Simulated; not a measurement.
# Phonons of TiPt (Pm-3m) against volume, part 2 of 2

Wanted: mode Grüneisen parameters of TiPt (Pm-3m).

DFT PBEsol, scalar-relativistic, plane waves, PAW; PAW set soft_1.

So far, highest frequency on the path or at a solved wavevector (cm⁻¹): step 2 (the dispersion) 246.

## 4. Phonons at the other volume, volume ratio 0.97

The phonons are repeated at this volume on the same k and q meshes.

input.yaml

```yaml
crystal:
  lattice:
    - [3.108114075, 0.0, 0.0]
    - [0.0, 3.108114075, 0.0]
    - [0.0, 0.0, 3.108114075]
  atoms:
    - { symbol: Ti, position: [0.5, 0.5, 0.5] }
    - { symbol: Pt, position: [0.0, 0.0, 0.0] }
kpoints:
  mp_grid: { grid: [16, 16, 16] }
hamiltonian:
  xc: pbesol
  pseudopotentials: { kind: paw, paw: { folder: soft_1 }, xc_functional: pbe }
scf:
  occupations: { method: methfessel_paxton, width: 0.2 }
output:
  eigenvalues: true
phonons:
  method: dfpt
  qmesh: [4, 4, 4]
  temperatures: { t_max: 1000, t_step: 50 }
  qpath:
    path:
      - [[0.0, 0.0, 0.0], [0.0, 0.5, 0.0], [0.5, 0.5, 0.0], [0.0, 0.0, 0.0], [0.5, 0.5, 0.5], [0.0, 0.5, 0.0]]
      - [[0.5, 0.5, 0.5], [0.5, 0.5, 0.0]]
    npoints: 10
```

Command:

```
$ dft run input.yaml --threads 4 --pin off --max-ram 10240MiB --backend cpu --events-out ev --progress --plain --runs-dir out
```

Numbers of over 12 decimals in the logs are rounded to 6 here.

The log of the run:

```text
[...]
Crystal: 2 atoms, lattice volume = 30.026 Å³
Basis set: ecut = 420 eV, 587 PW (Γ), exchange–correlation on 48×48×48 points (8 copies of the dense FFT grid, shifted against one another)
Bands: 19, of which v1, the nominal top of the filled ones, is band 15 counted from 1 (14 counted from 0)
Symmetry: 48 space group operations
k-points: 165 of 4096
[...]
SCF iter   1: F=—  HF=-14866.613759 eV  |F-HF|=—  |Δ(HF+E_count)|=         —  Δρ=3.51e-1  dr2=6.41e1  ethr=3.10e-3  ⟨swp⟩=4.5  Hψ=25558  notcnv=0
[...]
SCF iter  11: F=-14860.837592 eV  HF=-14860.837592 eV  |F-HF|=3.64e-12  |Δ(HF+E_count)|=  9.09e-12  S|Δr|=    0.00e0  Δρ=4.41e-8  dr2=7.20e-13  ethr=1.00e-12  ⟨swp⟩=9.9  Hψ=16478  notcnv=0
SCF 1 converged in 11 iterations: F = -14860.837592 eV  dr2 = 7.20e-13
[...]
SCF iter   3: F=-14860.837592 eV  HF=-14860.837592 eV  |F-HF|=5.46e-12  |Δ(HF+E_count)|=  1.82e-12  S|Δr|=    0.00e0  Δρ=1.32e-7  dr2=8.40e-12  ethr=1.00e-12  ⟨swp⟩=1.0  Hψ=6930  notcnv=0
SCF 2 converged in 3 iterations: F = -14860.837592 eV  dr2 = 8.40e-12
[...]
NSCF: frozen V_eff on 165 k-points
[...]
SCF converged after 11 iterations
[...]
Free energy (F): -14860.837592 eV
[...]
Internal energy: -14860.837760 eV  (E = F + TS)
E sigma→0 (E₀):  -14860.837634 eV
Entropy (-TS):   0.000168 eV (0.084 meV/atom)
Fermi energy:    20.045680 eV
[...]
--- Band table (eV; the first three rows and the last of 165) ---
  k-point 0: bands = [... 11 lower, 16.7948, 16.7948, 16.7948, 20.7223, 20.7223, 22.5090, 22.5090, 22.5090, ... 4 higher]
  k-point 1: bands = [... 11 lower, 16.7770, 16.7770, 16.8150, 20.6578, 20.7441, 22.3632, 22.3632, 22.4738, ... 4 higher]
  k-point 2: bands = [... 11 lower, 16.7270, 16.7270, 16.8735, 20.4722, 20.8007, 21.9977, 21.9977, 22.3727, ... 4 higher]
  k-point 164: bands = [... 11 lower, 17.8368, 17.8368, 17.8368, 18.5523, 18.5523, 22.4729, 22.4729, 24.3355, ... 4 higher]
[...]
ASR residual: 4.806e-5 → 0.000e0 eV/Å²; symmetrization residual: 6.741e-6 eV/Å²
  ASR residual per site (eV/Å²): 4.22e-6 4.81e-5
  Γ frequencies (cm⁻¹): 0.00 0.00 0.00 166.82 166.82 166.82
--- Phonons (arbitrary-q DFPT): 10 irreducible q on the 4×4×4 mesh ---
[...]
interpolated dispersion: 62 rows × 6 modes
[...]
```

Run time: 9 min. Hardware: 4 threads of Arm Neoverse V2, shared host; peak memory 3.6 GiB.

This step gave:

```
sum-rule residual before enforcement                    : 4.81e-5 eV/Å²
lowest frequency on the path                            : -114.2 cm⁻¹
highest frequency on the path or at a solved wavevector : 259.9 cm⁻¹
highest optical mode at the zone centre (no LO-TO term) : 166.8 cm⁻¹
lowest optical zone-centre mode                         : 166.8 cm⁻¹
lowest mode on the q mesh (acoustic modes at Γ apart)   : -114.2 cm⁻¹
```

Frequencies (cm⁻¹) solved at each irreducible wavevector; negative means imaginary. Frequencies by wavevector, by row:

```csv
q in reciprocal lattice units,star,mode 1,mode 2,mode 3,mode 4,mode 5,mode 6
0 0 0,1,0,0,0,166.8,166.8,166.8
0 0 0.25,6,39.6,39.6,54.1,180.8,180.8,200.9
0 0 -0.5,3,50.8,50.8,55.9,191.8,191.8,255.7
0 0.25 0.25,12,-84.1,-64.7,25.4,170.7,195.7,208.7
0 0.25 -0.5,12,-87.6,-80,-21.4,186.8,219.2,259.6
0 -0.5 -0.5,3,-114.2,-114.2,-72.8,174.8,251.2,251.2
0.25 0.25 0.25,8,-106.3,-58.4,-58.4,196.5,196.5,203.3
0.25 0.25 -0.5,12,-98.8,-86.2,-47.5,191.6,206.1,251.8
0.25 -0.5 -0.5,6,-81.4,-81.4,-59.3,188.2,248.1,248.1
-0.5 -0.5 -0.5,1,-30,-30,-30,235.4,235.4,235.4
```

The highest optical mode at the zone centre (no LO-TO term) is 166.8 cm⁻¹, +17.9 cm⁻¹ against the base run.

## 5. Relaxing at another volume, volume ratio 1.03

The volume is scaled by 1.03 and held; symmetry leaves nothing to relax, so this is a single point. The modes can then be followed against volume.

input.yaml, the sections that differ from step 4:

```yaml
crystal:
  lattice:
    - [3.17092118, 0.0, 0.0]
    - [0.0, 3.17092118, 0.0]
    - [0.0, 0.0, 3.17092118]
  atoms:
    - { symbol: Ti, position: [0.5, 0.5, 0.5] }
    - { symbol: Pt, position: [0.0, 0.0, 0.0] }
output:
  forces: true
  stress: true
  eigenvalues: true
# kpoints, hamiltonian, scf: as in step 4
# phonons: removed
```

The log of the run:

```text
[...]
Crystal: 2 atoms, lattice volume = 31.883 Å³
Basis set: ecut = 420 eV, 619 PW (Γ), exchange–correlation on 48×48×48 points (8 copies of the dense FFT grid, shifted against one another)
Bands: 19, of which v1, the nominal top of the filled ones, is band 15 counted from 1 (14 counted from 0)
Symmetry: 48 space group operations
[...]
k-points: 165 of 4096
[...]
--- Band table (eV; the first three rows and the last of 165) ---
  k-point 0: bands = [... 11 lower, 15.5802, 15.5802, 15.5802, 19.2400, 19.2400, 20.8655, 20.8655, 20.8655]
  k-point 1: bands = [... 11 lower, 15.5636, 15.5636, 15.5986, 19.1834, 19.2591, 20.7366, 20.7366, 20.8344]
  k-point 2: bands = [... 11 lower, 15.5169, 15.5169, 15.6522, 19.0200, 19.3082, 20.4108, 20.4108, 20.7449]
  k-point 164: bands = [... 11 lower, 16.5949, 16.5949, 16.5949, 17.1794, 17.1794, 20.8425, 20.8425, 22.5358]
[key lines of the parts left out:]
SCF converged after 10 iterations
Free energy (F): -14860.839545 eV
Fermi energy:    18.610967 eV
P = ⅓ Tr σ = -5.6224 GPa (-56.224 kbar)
```

It took 1.5 s on 4 threads; peak memory 0.39 GiB; 5.2 s of CPU time.

Numbers from this step:

- pressure: -5.622 GPa
- volume per atom: 15.94 Å³

The run ends at a pressure of -5.62 GPa.

## 6. Phonons at the other volume, volume ratio 1.03

The phonons are repeated at this volume on the same k and q meshes.

input.yaml, the sections that differ from step 5:

```yaml
output:
  eigenvalues: true
phonons:
  method: dfpt
  qmesh: [4, 4, 4]
  temperatures: { t_max: 1000, t_step: 50 }
  qpath:
    path:
      - [[0.0, 0.0, 0.0], [0.0, 0.5, 0.0], [0.5, 0.5, 0.0], [0.0, 0.0, 0.0], [0.5, 0.5, 0.5], [0.0, 0.5, 0.0]]
      - [[0.5, 0.5, 0.5], [0.5, 0.5, 0.0]]
    npoints: 10
# crystal, kpoints, hamiltonian, scf: as in step 5
```

The log of the run:

```text
[...]
Crystal: 2 atoms, lattice volume = 31.883 Å³
Basis set: ecut = 420 eV, 619 PW (Γ), exchange–correlation on 48×48×48 points (8 copies of the dense FFT grid, shifted against one another)
Bands: 19, of which v1, the nominal top of the filled ones, is band 15 counted from 1 (14 counted from 0)
Symmetry: 48 space group operations
k-points: 165 of 4096
[...]
k-point 164: bands = [... 11 lower, 16.5949, 16.5949, 16.5949, 17.1794, 17.1794, 20.8425, 20.8425, 22.5358, ... 4 higher]
[...]
ASR residual: 6.044e-5 → 0.000e0 eV/Å²; symmetrization residual: 6.097e-6 eV/Å²
  ASR residual per site (eV/Å²): 4.15e-6 6.04e-5
  Γ frequencies (cm⁻¹): 0.00 0.00 0.00 130.83 130.83 130.83
--- Phonons (arbitrary-q DFPT): 10 irreducible q on the 4×4×4 mesh ---
[...]
interpolated dispersion: 62 rows × 6 modes
[...]
[key lines of the parts left out:]
SCF converged after 11 iterations
Free energy (F): -14860.839545 eV
Fermi energy:    18.610969 eV
```

Elapsed: 9.8 min, on 4 threads; peak memory 3.7 GiB.

Numbers from this step:

```yaml
sum_rule_residual_before_enforcement: 6.04e-5 eV/Å²
lowest_frequency_on_the_path: -103.9 cm⁻¹
highest_frequency_on_the_path_or_at_a_solved_wavevector: 233.9 cm⁻¹
highest_optical_mode_at_the_zone_centre_no_lo_to_term: 130.8 cm⁻¹
lowest_optical_zone_centre_mode: 130.8 cm⁻¹
lowest_mode_on_the_q_mesh_acoustic_modes_at_gamma_apart: -103.9 cm⁻¹
```

Frequencies (cm⁻¹) solved at each irreducible wavevector; negative means imaginary. Frequencies by wavevector, by row:

```csv
q in reciprocal lattice units,star,mode 1,mode 2,mode 3,mode 4,mode 5,mode 6
0 0 0,1,0,0,0,130.8,130.8,130.8
0 0 0.25,6,27.6,27.6,37.2,151.4,151.4,173.2
0 0 -0.5,3,26.6,28.7,28.7,168,168,233.7
0 0.25 0.25,12,-74.5,-66.6,-24.7,143.9,159.8,185.2
0 0.25 -0.5,12,-81.9,-73.8,-44.5,160.6,187,230
0 -0.5 -0.5,3,-103.9,-103.9,-78.8,145.6,215.4,215.4
0.25 0.25 0.25,8,-99.8,-59,-59,164.9,164.9,174.6
0.25 0.25 -0.5,12,-93.4,-81.4,-59,158.5,179.7,221.9
0.25 -0.5 -0.5,6,-81,-81,-69.7,158.3,216.1,216.1
-0.5 -0.5 -0.5,1,-55,-55,-55,207.8,207.8,207.8
```

The highest optical mode at the zone centre (no LO-TO term) is 130.8 cm⁻¹, -18.1 cm⁻¹ against the base run.

## 7. Grüneisen parameters

The Grüneisen parameter of a mode is minus the logarithmic change of its frequency with volume, −d ln ω / d ln V; weighted by heat capacity it gives the expansion.

Numbers from this step:

| Property | Result |
| --- | --- |
| bulk modulus | 204.2 GPa |

Phonon branches along the path, in cm⁻¹:

```csv
point,branch 1,branch 2,branch 3,branch 4,branch 5,branch 6
Γ,0,0,0,149,149,149
halfway,34,34,46,166,166,187
X,41,41,43,180,180,245
halfway,-85,-77,-36,174,203,245
M,-109,-109,-76,160,233,233
halfway,-79,-66,-2,157,178,197
Γ,0,0,0,149,149,149
halfway,-103,-59,-59,180,180,189
R,-45,-45,-45,222,222,222
halfway,-96,-84,-54,175,193,237
X,41,41,43,180,180,245
jump to R,-45,-45,-45,222,222,222
halfway,-81,-81,-65,173,232,232
M,-109,-109,-76,160,233,233
```

The same for volume x 0.97:

```csv
point,branch 1,branch 2,branch 3,branch 4,branch 5,branch 6
Γ,0,0,0,167,167,167
X,51,51,56,192,192,256
M,-114,-114,-73,175,251,251
Γ,0,0,0,167,167,167
R,-30,-30,-30,235,235,235
X,51,51,56,192,192,256
R,-30,-30,-30,235,235,235
M,-114,-114,-73,175,251,251
```

The same for volume x 1.03:

```csv
point,branch 1,branch 2,branch 3,branch 4,branch 5,branch 6
Γ,0,0,0,131,131,131
X,27,29,29,168,168,234
M,-104,-104,-79,146,215,215
Γ,0,0,0,131,131,131
R,-55,-55,-55,208,208,208
X,27,29,29,168,168,234
R,-55,-55,-55,208,208,208
M,-104,-104,-79,146,215,215
```

The first set of phonon branches as a text plot (rows in cm⁻¹):

```
    252 |       ****                                   ***
    237 |      *    ******                        *****     *****
    221 |     *      **  ****               ******        **
    205 |    *      *     *                **    ***       *
    190 |   *     **       ***         *****      ******    *
    174 |    *********       **      ****           ******   *
    159 | ***         ************ ****                       ***
    143 |*                       ***
    127 |
    112 |
     96 |
     81 |
     65 |
     49 |   *****              **   *                    *
     34 | ********             * * *                    **
     18 |***      *           * **                     *
      3 |*                   *    *
    -13 |          *             * *
    -28 |                  ** *     ***               **
    -44 |         * *     *     *    **      *****   * *  *
    -60 |          * *   *   * *       *******   **** *    ***
    -75 |          *  ***    **             *     ** **     *****
    -91 |           **    ***          *   *       ***        *
   -106 |            *****              ***                    **
         Γ      X      M          Γ            R        X|R     M
```

## 8. Summary of results

```json
{
 "bulk modulus": "204 GPa"
}
```

**Reading.** No expansion is given, because modes are imaginary at one volume or more. The highest optical mode at Γ goes from 167 to 131 cm⁻¹ as the cell grows, a Grüneisen parameter of 4.05. Branches are matched by rank, so values near crossings are rough. With no gap, or one that is small against the smearing, the frequencies hang on the k mesh and the smearing, most of all near Kohn anomalies. Spin-orbit coupling is left out, which can matter for the heavy elements here. The PAW files were made for PBE and serve the other functionals too. A phonon run warned that its eigensolver left some bands unconverged in a pass.

[Logs are printed without paths, hosts, clocks, repeated set-up lines and the standing remarks that a program may print on its own settings, such as how far it seeks lower states.]

[Hosts, paths, dates, database ids (printed as entryN), source tags and the programs' standing remarks are cut or masked in the printed files.]
